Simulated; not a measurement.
# Charge state 0 of Mg_i (4-fold void) in MgSc2S4 (Fd-3m), part 2 of 2

Wanted: the geometry of Mg_i (4-fold void) at charge 0 in MgSc2S4 (Fd-3m), and the states that it brings. We take a cell of 56 host atoms with 1 Mg put in.

Plane-wave PAW DFT, PBEsol; relaxation and single points of a defect supercell.

So far: The structure; Relaxation, PBEsol.

### 3. Single point on the relaxed structure

Level of this step: plane-wave PAW DFT, PBEsol; single point of a neutral defect supercell on the structure relaxed with PBEsol.

Defect states can disperse in a cell of this size, so the energy is taken again at a 2×2×2 shifted mesh, on the relaxed structure. This run also reports how far each state near the gap is spread.

The sampling is now a 2×2×2 shifted mesh.

q0.point/input.yaml

```yaml
crystal:
  checkpoint: "../q0.relax.run"
  host: checkpoint
basis:
  ecutwfc: 420
  xc_grid: 2
hamiltonian:
  xc: pbesol
kpoints:
  mp_grid: { grid: [2, 2, 2], shift: [0.5, 0.5, 0.5] }
scf:
  occupations: { method: fermi_dirac, width: 0.01 }
  max_iter: 80
output:
  forces: true
  eigenvalues: true
  charged_corrections:
    epsilon: 6.61
    static_epsilon: 15.67
    defect_position: [0.161988, 0.125, 0.088012]
  eigenstates: { localisation: true }
  populations: true
  band_densities: [{ bands: [v1, v1] }, { bands: [c1, c1] }]
  write_density: true
  write_potential: true
  volumetric_format: npy
  elf: true
checkpoint:
  read: "../q0.relax.run"
  write: "../q0.point.run"
  compress: false
  write_wavefunctions: false
  write_every: 100000
```

Launch:

```
$ dft run input.yaml --threads 4 --pin off --max-ram 14131MiB --backend cpu --events-out ev --progress --plain --runs-dir out
```

Numbers of over 12 decimals in the logs are rounded to 6 here.

Output:

```text
[...]
crystal.checkpoint: the structure is that of <dir>, a `relax` run, at its step 6: its result, under pbesol at a charge of 0 e; 57 atoms read, 0 with a starting moment; crystal.structure_sha256 for this input is
[...]
Crystal: 57 atoms, lattice volume = 1184.527 Å³
Basis set: ecut = 420 eV, 23031 PW (Γ), exchange–correlation on 144×144×144 points (8 copies of the dense FFT grid, shifted against one another)
Bands: 286, of which v1, the nominal top of the filled ones, is band 229 counted from 1 (228 counted from 0)
Symmetry: 1 space group operations
[...]
k-points: 4 of 8 (time reversal used)
[...]
Stability of the state it starts from, as read at its close in the unpolarized treatment: not read negative (Ritz values of 1 − χ₀K, real part plus size of imaginary part, from 1.1 to 1.3, by its mixing steps under no symmetry)
[...]
iter 1 solved again at ethr=4.06e-6 eV; its pass at ethr=3.10e-3 eV (dr2=1.86e-2 eV) is discarded
[...]
SCF iter   9: F=-79408.526815 eV  HF=-79408.526815 eV  |F-HF|=9.55e-9  |Δ(HF+E_count)|=   1.43e-9  Δρ=7.00e-7  dr2=1.60e-8  ethr=2.18e-11  ⟨swp⟩=8.0  Hψ=6255  notcnv=0
SCF 1 converged in 9 iterations: F = -79408.526815 eV  dr2 = 1.60e-8
[...]
SCF converged after 9 iterations
Free energy (F): -79408.526815 eV
[...]
Internal energy: -79408.526477 eV  (E = F + TS)
E sigma→0 (E₀):  -79408.526646 eV
Entropy (-TS):   -0.000338 eV (-0.006 meV/atom)
Fermi energy:    7.991653 eV
[...]
--- Forces (eV/Å), atoms counted from 1 ---
  atom   1  Mg    -0.01387891    -0.01415948    -0.01596805
  atom   2  Mg     0.00078148     0.00400149     0.00395413
  [... 2 atoms left out ...]
  atom   5  Mg     0.01564886     0.01444582     0.01403771
  [... 11 atoms left out ...]
  atom  17  Sc     0.00746258     0.00019799    -0.00710778
  [... 7 atoms left out ...]
  atom  25  S     -0.01125357     0.04128161     0.04107602
  [... 9 atoms left out ...]
  atom  35  S      0.01100859    -0.04161999    -0.04123072
  [... 1 atom left out ...]
  atom  37  S      0.04153910     0.04161746    -0.01117626
  [... 8 atoms left out ...]
  atom  46  S     -0.04135937     0.01129354    -0.04121748
  [... 2 atoms left out ...]
  atom  49  S     -0.04086866    -0.04113562     0.01098146
  [... 3 atoms left out ...]
  atom  53  S      0.04146258    -0.01112124     0.04136057
  [... 3 atoms left out ...]
  atom  57  Mg    -0.00059464    -0.00006039     0.00075216
  max |Σ_I F_I| component: 1.09e-6 eV/Å
--- Band table (eV) ---
[...]
[... further k-points left out ...]
--- Löwdin populations: 57 sites ---
  site symbol       q [e]
     0     Mg      8.5829
     1     Mg      8.5794
  [... 2 atoms left out ...]
     4     Mg      8.5829
  [... 11 atoms left out ...]
    16     Sc     10.2265
  [... 7 atoms left out ...]
    24      S      6.7879
  [... 9 atoms left out ...]
    34      S      6.7879
  [... 1 atom left out ...]
    36      S      6.7879
  [... 8 atoms left out ...]
    45      S      6.7879
  [... 2 atoms left out ...]
    48      S      6.7879
  [... 3 atoms left out ...]
    52      S      6.7879
  [... 3 atoms left out ...]
    56     Mg      8.5775
  spilling = 0.005459 (of n_electrons = 458.000000)
--- Band densities, each state counted as filled ---
  window                                       electrons  max residual (eV)  cut levels
  bands: [v1, v1]                               2.000000            9.2e-10           0
  bands: [c1, c1]                               2.000000             1.0e-5           1
```

The job ended after 79 s (4 threads of Intel Xeon Platinum 8375C at 2.90GHz (Ice Lake), shared host; peak memory 5.7 GiB; 4.8 min of CPU time).

In the SCF lines HF is the Harris–Foulkes energy and dr2 the Hartree energy of the density residual, in eV; the loop may stop once dr2 is under the threshold and the program's other checks hold. Hψ counts applications of the Hamiltonian.

Under PBEsol at a 2×2×2 shifted mesh the largest force component on this structure is 0.04 eV/Å.

States next to the filling edge at the first k-point, on the run's own zero (eigenstates.tsv). The participation number counts the atoms that a state is spread over, of 57; bands count from 0.

| spin | band | energy (eV) | occupation | participation | largest share on | share |
| --- | --- | --- | --- | --- | --- | --- |
| both | 223 | 5.580 | 2.00 | 29.5 | S32 | 0.07 |
| both | 224 | 5.580 | 2.00 | 29.5 | S32 | 0.07 |
| both | 225 | 5.687 | 2.00 | 32.2 | S29 | 0.05 |
| both | 226 | 5.949 | 2.00 | 36.8 | S32 | 0.04 |
| both | 227 | 5.949 | 2.00 | 36.8 | S32 | 0.04 |
| both | 228 | 7.888 | 2.00 | 31.8 | Sc9 | 0.06 |
| both | 229 | 8.087 | 0.00 | 30.0 | Sc15 | 0.05 |
| both | 230 | 8.087 | 0.00 | 30.0 | Sc19 | 0.05 |
| both | 231 | 8.247 | 0.00 | 31.1 | Sc22 | 0.06 |
| both | 232 | 8.248 | 0.00 | 31.1 | Sc14 | 0.06 |
| both | 233 | 8.349 | 0.00 | 32.4 | Sc12 | 0.05 |

Under PBEsol at the first k-point of a 2×2×2 shifted mesh, the highest filled state is spread over 32 of 57 atoms, and the lowest empty one, 0.20 eV above it, is spread over 30 of 57 atoms.

Valence electrons by atom (Löwdin), nearest atoms first, with the excess over far atoms of the same element, which can also hold differences between inequivalent host sites (the log counts sites from 0):

| atom | distance from the centre (Å) | electrons | excess |
| --- | --- | --- | --- |
| Mg57 | 0.54 | 8.578 | -0.002 |
| S25 | 2.26 | 6.788 | 0.085 |
| S49 | 2.27 | 6.788 | 0.085 |
| S46 | 2.67 | 6.788 | 0.084 |
| S53 | 2.68 | 6.788 | 0.085 |
| Mg1 | 2.77 | 8.583 | 0.004 |
| Mg5 | 2.77 | 8.583 | 0.004 |
| S37 | 3.03 | 6.788 | 0.084 |

Smooth density of the highest filled band in the ac plane at fractional y = 0.125, through the centre, with atoms of Sc and S and Mg within 0.45 Å of it.

Ten steps, logarithmic in the rise over the least value, from '0' (0.000 Å⁻³) to '9' (0.054 Å⁻³), each cell a mean:
```
333311234542444321133210000122
223322334677864211222000000111
123212222589962123123211000000
023321113699864333245432111000
123212234664665431134433221000
233113333322444310023333321001
344245432112332100012233332102
457788521123320000011223454123
347997312221321000001112343233
148997543324543211100000122221
357746543113443322100001233211
344313331002333332100023332123
332112220001233333310234552344
222133210001122344422345677874
112123200000111234423333589962
333233211100000012212212699864
322133322110000012321124564665
210133433210001233311233431343
100234443221122345414443211332
001134443332332357778642212320
222332332332321127998521121221
343321110222212358987422332333
444321001232123456556533222233
444320012331133333134432110123
```
Columns run along a (10.6 Å), rows up along c (10.6 Å). Atoms in or near the plane, at fractional coordinates: Sc at (0.13, 0.62), Sc at (0.63, 0.12), Sc at (0.38, 0.87), Sc at (0.88, 0.37), S at (0.37, 0.12), S at (0.88, 0.61), S at (0.37, 0.63), S at (0.88, 0.13), S at (0.12, 0.37), S at (0.62, 0.88), S at (0.13, 0.88), S at (0.63, 0.37), Mg at (0.13, 0.12).

Smooth density of the lowest empty band in the ac plane at fractional y = 0.125, through the centre, with atoms of Sc and S and Mg within 0.45 Å of it.

Values in Å⁻³, 13 rows by 16 columns, each cell a mean:
```
0.001 0.001 0.001 0.002 0.006 0.015 0.007 0.004 0.001 0.001 0.002 0.001 0.001 0.000 0.000 0.000
0.000 0.001 0.001 0.002 0.003 0.030 0.039 0.006 0.002 0.001 0.001 0.001 0.000 0.000 0.000 0.000
0.001 0.002 0.001 0.001 0.003 0.007 0.013 0.009 0.003 0.001 0.001 0.001 0.000 0.000 0.000 0.000
0.005 0.008 0.004 0.003 0.002 0.001 0.003 0.002 0.001 0.000 0.000 0.000 0.001 0.001 0.000 0.001
0.005 0.038 0.042 0.005 0.001 0.001 0.001 0.000 0.000 0.000 0.000 0.000 0.000 0.002 0.001 0.002
0.002 0.014 0.029 0.012 0.003 0.001 0.002 0.001 0.000 0.000 0.000 0.000 0.001 0.002 0.001 0.001
0.002 0.001 0.002 0.003 0.001 0.000 0.000 0.000 0.001 0.001 0.000 0.001 0.003 0.005 0.001 0.002
0.001 0.001 0.001 0.001 0.000 0.000 0.000 0.000 0.001 0.002 0.001 0.002 0.006 0.028 0.024 0.005
0.003 0.002 0.001 0.001 0.000 0.000 0.000 0.000 0.000 0.001 0.001 0.001 0.002 0.018 0.033 0.011
0.002 0.001 0.001 0.001 0.000 0.000 0.000 0.001 0.002 0.004 0.001 0.002 0.002 0.002 0.004 0.005
0.001 0.000 0.000 0.000 0.001 0.001 0.001 0.002 0.006 0.028 0.016 0.006 0.001 0.001 0.002 0.002
0.000 0.000 0.000 0.000 0.001 0.002 0.001 0.001 0.002 0.030 0.050 0.009 0.002 0.001 0.001 0.001
0.000 0.000 0.000 0.001 0.002 0.003 0.001 0.001 0.003 0.003 0.008 0.007 0.002 0.001 0.001 0.001
```
Columns run along a (10.6 Å), rows up along c (10.6 Å). Atoms in or near the plane, at fractional coordinates: Sc at (0.13, 0.62), Sc at (0.63, 0.12), Sc at (0.38, 0.87), Sc at (0.88, 0.37), S at (0.37, 0.12), S at (0.88, 0.61), S at (0.37, 0.63), S at (0.88, 0.13), S at (0.12, 0.37), S at (0.62, 0.88), S at (0.13, 0.88), S at (0.63, 0.37), Mg at (0.13, 0.12).

Electrostatic potential energy in the ac plane at fractional y = 0.125, through the centre, with atoms of Sc and S and Mg within 0.45 Å of it. With pseudopotentials it is smooth inside the atoms' cores, unlike the true potential.

Ten even steps from '_' (-47 eV) to '@' (11 eV), each cell a mean:
```
@@@@%%%%%%%%@@@@@@%%######%%@@@@@@%%####%%@@@@@@@@@@@@@@@@@@
@@%%**----++%%@@%%**--::--**%%@@##==----++%%@@@@@@@@@@@@@@@@
@@##----==--**%%%%==______==##%%**::==----%%@@@@@@@@@@@@@@@@
@@%%==------##%%%%++..____++%%%%##------++%%@@@@@@@@@@@@@@@@
@@@@%%**++##%%@@%%##++==++##%%@@@@%%**##%%@@@@@@@@@@@@@@@@@@
@@@@@@%%%%@@@@@@@@@@%%%%%%@@@@@@@@@@@@@@@@@@@@@@@@@@@@@@@@@@
@@@@%%####%%%%@@@@%%####%%@@@@@@@@@@@@@@@@@@@@@@@@@@%%@@@@@@
@@##++::::++##%%%%**----==##@@@@@@@@@@@@@@@@@@@@%%**==++##@@
%%**::____..**%%%%==--==::**@@@@@@@@@@@@@@@@@@@@##------==%%
%%##--____::**%%%%++------##@@@@@@@@@@@@@@@@@@@@##------==%%
@@%%**++++**%%@@@@%%######@@@@@@@@@@@@@@@@@@@@@@%%**==++##@@
@@@@%%%%%%%%@@@@@@@@@@@@@@@@@@@@@@@@@@@@@@@@@@@@@@%%%%%%@@@@
@@@@%%%%%%@@@@@@@@@@@@@@@@@@@@@@@@@@@@@@@@@@@@@@%%######%%@@
@@%%**--==**%%@@@@@@@@@@@@@@@@@@@@##++==**%%@@%%**==::--**%%
%%##--------##@@@@@@@@@@@@@@@@@@%%==------**%%##==______==##
%%##------==##@@@@@@@@@@@@@@@@@@%%==------**%%%%++..__..==%%
@@%%##++++##@@@@@@@@@@@@@@@@@@@@@@##++==++%%@@%%##++==++##%%
@@@@@@%%%%@@@@@@@@@@@@@@@@@@@@@@@@@@%%%%%%@@@@@@@@%%%%%%@@@@
@@@@%%%%%%%%@@@@@@@@%%%%@@@@@@@@@@%%####%%@@@@@@@@%%%%%%@@@@
@@%%**----**%%@@@@##==--==##@@@@##++::::++##%%@@##==--==**@@
%%##--____::##%%%%++--==::++%%%%**::____..**%%%%++::==--==%%
@@##==____--##%%%%++----::++%%%%##--____::**%%%%**------++%%
@@%%##****##%%@@@@%%**++**%%@@@@%%**++++**%%@@@@%%##****%%@@
@@@@@@%%%%@@@@@@@@@@%%%%%%@@@@@@@@%%%%%%%%@@@@@@@@@@@@@@@@@@
```
Columns run along a (10.6 Å; values clipped at the 3rd and 97th percentile), rows up along c (10.6 Å). Atoms in or near the plane, at fractional coordinates: Sc at (0.13, 0.62), Sc at (0.63, 0.12), Sc at (0.38, 0.87), Sc at (0.88, 0.37), S at (0.37, 0.12), S at (0.88, 0.61), S at (0.37, 0.63), S at (0.88, 0.13), S at (0.12, 0.37), S at (0.62, 0.88), S at (0.13, 0.88), S at (0.63, 0.37), Mg at (0.13, 0.12).

### 4. Summary of results

| Item | Value |
| --- | --- |
| charge | 0 |
| total moment | none, the run has no spin polarisation |
| energy gained in the first finished relaxation of this state as set up | 2.51 eV, from the start as set up |
| largest displacement from the places given at the start | 0.54 Å |
| neighbours of Mg57 | S 2.62, S 2.62, S 2.62, S 2.62, S 2.62, S 2.62 Å |
| highest filled state at the first k-point | spread over 32 of 57 atoms |
| lowest empty state at the first k-point | 0.20 eV above it, spread over 30 of 57 atoms |

**Reading.** At charge 0 the cell relaxes by 2.51 eV from its start (a figure that depends in part on that start) in its first finished relaxation; after the last one (PBEsol) atoms stand up to 0.54 Å from the places given at the start; at the first k-point the highest filled state is spread over 32 of 57 atoms and the lowest empty one lies 0.20 eV above it. The energy fell by 2.510 eV from the randomly displaced start; against the sites as typed, Mg57 ends farthest off, by 0.54 Å, once the mean shift is taken out. Keep in mind: PBEsol makes the gap too small and tends to spread out bound carriers.

[Logs are printed without paths, hosts, clocks, repeated set-up lines and the standing remarks that a program may print on its own settings, such as how far it seeks lower states.]

[Hosts, paths, dates, database ids (printed as entryN), source tags and the programs' standing remarks are cut or masked in the printed files.]

[A defect's name tells the site on which it was built; relaxed atoms can leave that site.]

[For some hosts the program warned that the k-mesh of the response run may be too coarse for force constants and the static dielectric constant; such warnings are not shown here.]
